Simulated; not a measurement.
# V_N (0) in a 72-atom cell of GaN (P6_3mc)

How does the lattice of GaN (P6_3mc) respond to V_N at charge 0, and which states lie at the filling edge? The model is a cell of 72 host atoms with 1 N taken out.

Method: plane-wave PAW DFT, r2SCAN and HSE06; relaxation and single points of a defect supercell.

Most raw output is cut from this account.

**1. The starting structure**

The cell holds 71 atoms: 36 Ga and 35 N. Cell: a = 9.549 Å, b = 9.549 Å, c = 10.367 Å, α = 90.0°, β = 90.0°, γ = 120.0°. It derives from GaN (space group P6_3mc). Nearest the centre at fractional (0.556, 0.444, 0.438): Ga26 at 1.95 Å, Ga57 at 1.95 Å, Ga34 at 1.95 Å, Ga33 at 1.95 Å, N28 at 3.18 Å, N59 at 3.18 Å, N35 at 3.18 Å, N32 at 3.18 Å.

Coordinates:

```xyz
71
Lattice="9.5493 0.0000 0.0000 -4.7746 8.2699 0.0000 0.0000 0.0000 10.3672" Properties=species:S:1:pos:R:3 pbc="T T T"
Ga    1.5915    0.9189    2.5871
Ga    0.0000    1.8377    5.1789
N     1.5915    0.9189    4.5403
N     0.0000    1.8377    1.9485
Ga    1.5915    0.9189    7.7707
Ga    0.0000    1.8377   10.3625
N     1.5915    0.9189    9.7239
N     0.0000    1.8377    7.1321
Ga    0.0000    3.6755    2.5871
Ga   -1.5916    4.5944    5.1789
N     0.0000    3.6755    4.5403
N    -1.5916    4.5944    1.9485
Ga    0.0000    3.6755    7.7707
Ga   -1.5916    4.5944   10.3625
N     0.0000    3.6755    9.7239
N    -1.5916    4.5944    7.1321
Ga   -1.5916    6.4322    2.5871
Ga   -3.1831    7.3510    5.1789
N    -1.5916    6.4322    4.5403
N    -3.1831    7.3510    1.9485
Ga   -1.5916    6.4322    7.7707
Ga   -3.1831    7.3510   10.3625
N    -1.5916    6.4322    9.7239
N    -3.1831    7.3510    7.1321
Ga    4.7747    0.9189    2.5871
Ga    3.1831    1.8377    5.1789
N     4.7747    0.9189    4.5403
N     3.1831    1.8377    1.9485
Ga    4.7747    0.9189    7.7707
Ga    3.1831    1.8377   10.3625
N     4.7747    0.9189    9.7239
N     3.1831    1.8377    7.1321
Ga    3.1832    3.6755    2.5871
Ga    1.5915    4.5944    5.1789
N     1.5915    4.5944    1.9485
Ga    3.1832    3.6755    7.7707
Ga    1.5915    4.5944   10.3625
N     3.1832    3.6755    9.7239
N     1.5915    4.5944    7.1321
Ga    1.5916    6.4322    2.5871
Ga    0.0000    7.3510    5.1789
N     1.5916    6.4322    4.5403
N     0.0000    7.3510    1.9485
Ga    1.5916    6.4322    7.7707
Ga    0.0000    7.3510   10.3625
N     1.5916    6.4322    9.7239
N     0.0000    7.3510    7.1321
Ga    7.9577    0.9189    2.5871
Ga    6.3662    1.8377    5.1789
N     7.9577    0.9189    4.5403
N     6.3662    1.8377    1.9485
Ga    7.9577    0.9189    7.7707
Ga    6.3662    1.8377   10.3625
N     7.9577    0.9189    9.7239
N     6.3662    1.8377    7.1321
Ga    6.3662    3.6755    2.5871
Ga    4.7746    4.5944    5.1789
N     6.3662    3.6755    4.5403
N     4.7746    4.5944    1.9485
Ga    6.3662    3.6755    7.7707
Ga    4.7746    4.5944   10.3625
N     6.3662    3.6755    9.7239
N     4.7746    4.5944    7.1321
Ga    4.7746    6.4322    2.5871
Ga    3.1831    7.3510    5.1789
N     4.7746    6.4322    4.5403
N     3.1831    7.3510    1.9485
Ga    4.7746    6.4322    7.7707
Ga    3.1831    7.3510   10.3625
N     4.7746    6.4322    9.7239
N     3.1831    7.3510    7.1321
```

The host's dielectric constants go in as inputs: (5.84, 5.84, 6.02) for the electrons alone, (10.10, 10.10, 11.18) with the ions, computed on the host (DFPT, PBEsol).

The cell's shortest repeat is 9.5 Å.

Spin is on, and the cell's moment is fixed at 1 μB.

**2. Relaxation, r2SCAN**

Random displacements of about 0.05 Å break the site symmetry at the start, so that the relaxation can reach a distorted minimum if there is one. Forces are taken at one point at (¼, ¼, ¼). The electron count is odd, so at least one spin is unpaired; this run locks the moment at 1 μB.

Contents of q0_M1.relax/input.yaml:

```yaml
crystal:
  lattice:
    - [3.18308641, 0.0, 0.0]
    - [-1.5915432, 2.75663369, 0.0]
    - [0.0, 0.0, 5.18358056]
  atoms:
    - { symbol: Ga, position: [0.666667, 0.333333, 0.499108] }
    - { symbol: Ga, position: [0.333333, 0.666667, 0.999108] }
    - { symbol: "N", position: [0.666667, 0.333333, 0.875892] }
    - { symbol: "N", position: [0.333333, 0.666667, 0.375892] }
  supercell: [3, 3, 2]
  defects: [{ vacancy: 34 }]
basis:
  ecutwfc: 500
  xc_grid: 2
hamiltonian:
  xc: r2scan
kpoints:
  mp_grid: { grid: [1, 1, 1], shift: [0.25, 0.25, 0.25] }
magnetization:
  spin_polarized: true
  initial_magnetization: 1
  spin_locking: { lock_magnetization: hard }
scf:
  occupations: { method: fixed }
  max_iter: 60
output:
  forces: true
  charged_corrections:
    epsilon: [5.84, 5.84, 6.02]
    static_epsilon: [10.1, 10.1, 11.18]
    defect_position: [0.555556, 0.444444, 0.437946]
relax:
  f_tol: 0.02
  max_steps: 60
  random_displacement: { amplitude: 0.05, seed: 2138 }
checkpoint:
  write: "../q0_M1.relax.run"
  compress: false
  write_wavefunctions: true
  write_every: 100000
```

Launch:

```
$ dft run input.yaml --threads 32 --pin off --max-ram 84787MiB --backend cuda --events-out ev --progress --plain --runs-dir out --max-vram 78GiB
```

Elapsed: 11 s, on 1 × NVIDIA GB200 with 32 threads of Arm Neoverse V2, shared host; peak memory 2.5 GiB; 38 s of CPU time.

Step by step:

```csv
step,energy less that of the first step (eV),largest force component (eV/Å)
1,0.0000,1.6942
2,-1.3025,0.8309
3,-1.6731,0.8155
4,-1.7848,0.4955
5,-1.8629,0.1479
6,-1.8814,0.0711
7,-1.8842,0.0337
8,-1.8847,0.0086
```

The atoms that moved most (Å, from the sites as typed, ahead of the random displacement, the mean shift of all atoms taken out):

```csv
atom,dx,dy,dz,length
Ga26,-0.019,0.057,-0.129,0.143
Ga33,-0.022,-0.118,0.068,0.137
Ga57,-0.110,0.065,0.039,0.134
Ga34,0.124,0.040,0.014,0.131
N28,-0.001,-0.078,-0.043,0.089
N32,0.002,0.034,-0.080,0.087
N59,-0.044,-0.039,0.050,0.077
N58,-0.061,0.035,0.022,0.074
```

The largest force component ends at 0.0086 eV/Å, within the tolerance of 0.02 eV/Å. The energy fell by 1.88 eV, counted from the randomly displaced start.

Neighbours of the ideal centre at the end:

```csv
atom,distance (Å)
Ga26,1.857
Ga34,1.875
Ga33,1.883
Ga57,1.901
N59,3.095
N32,3.100
N58,3.118
N35,3.127
N11,3.129
N27,3.181
```

**3. Single point**

The relaxed structure is kept and the sampling changed to a 2×2×2 shifted mesh. This run also reports how far each state near the gap is spread, and the spin density at the nuclei.

The sampling is now a 2×2×2 shifted mesh.

Contents of q0_M1.semi/input.yaml:

```yaml
crystal:
  checkpoint: "../q0_M1.relax.run"
  host: checkpoint
basis:
  ecutwfc: 500
  xc_grid: 2
hamiltonian:
  xc: r2scan
kpoints:
  mp_grid: { grid: [2, 2, 2], shift: [0.5, 0.5, 0.5] }
magnetization:
  spin_polarized: true
  initial_magnetization: 1
  spin_locking: { lock_magnetization: hard }
scf:
  occupations: { method: fixed }
  max_iter: 60
output:
  forces: true
  charged_corrections:
    epsilon: [5.84, 5.84, 6.02]
    static_epsilon: [10.1, 10.1, 11.18]
    defect_position: [0.555556, 0.444444, 0.437946]
  eigenvalues: true
  eigenstates: { localisation: true }
  efg: {}
checkpoint:
  read: "../q0_M1.relax.run"
  write: "../q0_M1.semi.run"
  compress: false
  write_wavefunctions: false
  write_every: 100000
```

Run time: 8.4 s. Hardware: 1 × NVIDIA GB200 with 32 threads; peak memory 2.5 GiB; 2 min of CPU time.

Under r2SCAN at a 2×2×2 shifted mesh the largest force component on this structure is 0.14 eV/Å, so it isn't at rest in these settings.

States next to the filling edge at the first k-point, on the run's own zero (eigenstates.tsv). The participation number counts the atoms that a state is spread over, of 71; bands count from 0.

```csv
spin,band,energy (eV),occupation,participation,largest share on,share
down,315,8.723,1.00,41.7,N38,0.05
down,316,8.744,1.00,44.0,N31,0.04
down,317,8.810,1.00,41.3,N16,0.04
down,318,8.980,1.00,44.8,N54,0.04
down,319,9.031,1.00,45.6,N54,0.03
down,320,9.177,1.00,22.0,Ga26,0.09
down,321,12.245,0.00,12.7,Ga57,0.18
down,322,12.754,0.00,12.7,Ga34,0.20
down,323,12.822,0.00,14.0,Ga26,0.15
down,324,13.537,0.00,65.6,Ga57,0.04
down,325,14.201,0.00,60.3,Ga14,0.03
up,316,8.728,1.00,45.1,N31,0.04
up,317,8.799,1.00,41.5,N43,0.04
up,318,8.947,1.00,45.3,N66,0.05
up,319,9.002,1.00,48.7,N28,0.03
up,320,9.069,1.00,42.6,Ga26,0.05
up,321,11.408,1.00,11.8,Ga57,0.17
up,322,12.592,0.00,13.6,Ga34,0.17
up,323,12.712,0.00,13.8,Ga26,0.16
up,324,13.470,0.00,67.5,Ga57,0.02
up,325,14.180,0.00,60.8,Ga14,0.03
up,326,14.272,0.00,61.2,N38,0.03
```

Under r2SCAN at the first k-point of a 2×2×2 shifted mesh, the highest filled state is spin up, spread over 12 of 71 atoms, and the lowest empty one, 0.84 eV above it, is spin down, spread over 13 of 71 atoms.

The largest moments in the atoms' spheres: N28 0.06, N63 0.04, N66 0.04, Ga57 0.03, N42 0.03, Ga33 0.03 μB.

Contact couplings A = (2/3) μ0 ge μB gN μN ρs / (2S h), for each element's most abundant magnetic isotope:

```csv
atom,isotope,distance from the centre (Å),contact spin density (e/Å³),A (MHz)
Ga57,69Ga,1.90,6.02,959.7
Ga33,69Ga,1.88,5.79,923.1
Ga26,69Ga,1.86,4.12,657.6
Ga34,69Ga,1.87,3.86,616.1
Ga18,69Ga,4.90,0.688,109.7
Ga30,69Ga,4.93,0.507,80.9
Ga41,69Ga,4.90,0.495,78.9
Ga13,69Ga,4.54,0.241,38.4
Ga60,69Ga,4.55,0.218,34.7
N28,14N,3.25,0.711,34.1
```

**4. Geometry, HSE06**

A change of functional changes the forces, most of all where a carrier localises, so the structure is relaxed again under HSE06.

The sampling is now one point at (¼, ¼, ¼).

Contents of q0_M1.hrelax/input.yaml:

```yaml
crystal:
  checkpoint: "../q0_M1.relax.run"
  host: checkpoint
basis:
  ecutwfc: 420
  xc_grid: 2
hamiltonian:
  xc: hse06
kpoints:
  mp_grid: { grid: [1, 1, 1], shift: [0.25, 0.25, 0.25] }
magnetization:
  spin_polarized: true
  initial_magnetization: 1
  spin_locking: { lock_magnetization: hard }
scf:
  occupations: { method: fixed }
  max_iter: 60
output:
  forces: true
  charged_corrections:
    epsilon: [5.84, 5.84, 6.02]
    static_epsilon: [10.1, 10.1, 11.18]
    defect_position: [0.555556, 0.444444, 0.437946]
relax:
  f_tol: 0.03
  max_steps: 40
  escape_saddle: false
checkpoint:
  write: "../q0_M1.hrelax.run"
  compress: false
  write_wavefunctions: true
  write_every: 100000
```

Wall time 26 s (1 × NVIDIA GB200 with 32 threads); peak memory 2.9 GiB.

Relaxation path:

```csv
step,energy less that of the first step (eV),largest force component (eV/Å)
1,0.0000,0.1068
2,-0.0015,0.0319
3,-0.0018,0.0117
```

The largest force component ends at 0.0117 eV/Å, within the tolerance of 0.03 eV/Å. The energy fell by 0.00 eV.

The atoms nearest to the centre after the run:

```csv
atom,distance (Å)
Ga26,1.865
Ga34,1.884
Ga33,1.893
Ga57,1.907
N59,3.097
N32,3.100
N58,3.118
N35,3.128
N11,3.129
N27,3.182
```

**5. Levels and charges at this geometry**

This run also reports how far each state near the gap is spread, and the spin density at the nuclei.

Contents of q0_M1.hyb/input.yaml:

```yaml
crystal:
  checkpoint: "../q0_M1.hrelax.run"
  host: checkpoint
basis:
  ecutwfc: 420
  xc_grid: 2
hamiltonian:
  xc: hse06
kpoints:
  mp_grid: { grid: [1, 1, 1], shift: [0.25, 0.25, 0.25] }
magnetization:
  spin_polarized: true
  initial_magnetization: 1
  spin_locking: { lock_magnetization: hard }
scf:
  occupations: { method: fixed }
  max_iter: 60
output:
  forces: true
  charged_corrections:
    epsilon: [5.84, 5.84, 6.02]
    static_epsilon: [10.1, 10.1, 11.18]
    defect_position: [0.555556, 0.444444, 0.437946]
  eigenvalues: true
  eigenstates: { localisation: true }
  efg: {}
checkpoint:
  read: "../q0_M1.hrelax.run"
  write: "../q0_M1.hyb.run"
  compress: false
  write_wavefunctions: false
  write_every: 100000
```

Elapsed: 16 s, on 1 × NVIDIA GB200 with 32 threads; peak memory 2.9 GiB.

Under HSE06 at one point at (¼, ¼, ¼), the highest filled state is spin up, spread over 11 of 71 atoms, and the lowest empty one, 1.28 eV above it, is spin down, spread over 13 of 71 atoms.

The largest moments in the atoms' spheres: N28 0.05, Ga57 0.04, N63 0.04, N42 0.03, Ga26 0.03, N66 0.03 μB.

Contact couplings A = (2/3) μ0 ge μB gN μN ρs / (2S h), for each element's most abundant magnetic isotope:

```csv
atom,isotope,distance from the centre (Å),contact spin density (e/Å³),A (MHz)
Ga57,69Ga,1.91,7.71,1229.4
Ga26,69Ga,1.86,5.87,935.8
Ga33,69Ga,1.89,3.46,551.3
Ga34,69Ga,1.88,2.23,355.4
Ga18,69Ga,4.90,1.47,233.9
```

**6. Results**

| Item | Value |
| --- | --- |
| charge | 0 |
| total moment | 1.00 μB, locked in the input |
| energy gained in the first finished relaxation of this state as set up | 1.88 eV, from the randomly displaced start |
| largest displacement from the ideal sites (HSE06) | 0.14 Å, counted against the far atoms |
| atoms nearest to the centre (HSE06) | Ga 1.86, Ga 1.88, Ga 1.89, Ga 1.91, N 3.10, N 3.10, N 3.12, N 3.13, N 3.13 Å |
| highest filled state at the first k-point (r2SCAN, 2×2×2 shifted mesh) | spin up, spread over 12 of 71 atoms |
| lowest empty state at the first k-point (r2SCAN, 2×2×2 shifted mesh) | 0.84 eV above it, spin down, spread over 13 of 71 atoms |
| largest moment in an atom's sphere (r2SCAN, 2×2×2 shifted mesh) | 0.06 μB on N28, 3.3 Å from the centre |
| largest contact hyperfine coupling (r2SCAN, 2×2×2 shifted mesh) | 960 MHz (69Ga, Ga57) |
| highest filled state at the first k-point (HSE06, one point at (¼, ¼, ¼)) | spin up, spread over 11 of 71 atoms |
| lowest empty state at the first k-point (HSE06, one point at (¼, ¼, ¼)) | 1.28 eV above it, spin down, spread over 13 of 71 atoms |
| largest moment in an atom's sphere (HSE06, one point at (¼, ¼, ¼)) | 0.05 μB on N28, 3.3 Å from the centre |
| largest contact hyperfine coupling (HSE06, one point at (¼, ¼, ¼)) | 1229 MHz (69Ga, Ga57) |

What this shows: At charge 0 the cell relaxes by 1.88 eV from its start (a figure that depends in part on that start) in its first finished relaxation; after the last one (HSE06) atoms stand up to 0.14 Å from the ideal sites; at the first k-point (r2SCAN, 2×2×2 shifted mesh) the highest filled state is spread over 12 of 71 atoms and the lowest empty one lies 0.84 eV above it. The energy fell by 1.885 eV from the randomly displaced start; against the sites as typed, Ga26 ends farthest off, by 0.14 Å, once the mean shift is taken out. Under r2SCAN at a 2×2×2 shifted mesh the largest force component on this structure is 0.14 eV/Å, so it isn't at rest in these settings. Under HSE06, first to last step the energy falls by 0.002 eV; the largest move, 0.010 Å, is that of Ga33. Keep in mind (HSE06 results): one k-point off the zone centre stands for the whole zone.

[Logs are printed without paths, hosts, clocks, repeated set-up lines and the standing remarks that a program may print on its own settings, such as how far it seeks lower states.]

[Hosts, paths, dates, database ids (printed as entryN), source tags and the programs' standing remarks are cut or masked in the printed files.]

[A defect's name tells the site on which it was built; relaxed atoms can leave that site.]

[For some hosts the program warned that the k-mesh of the response run may be too coarse for force constants and the static dielectric constant; such warnings are not shown here.]
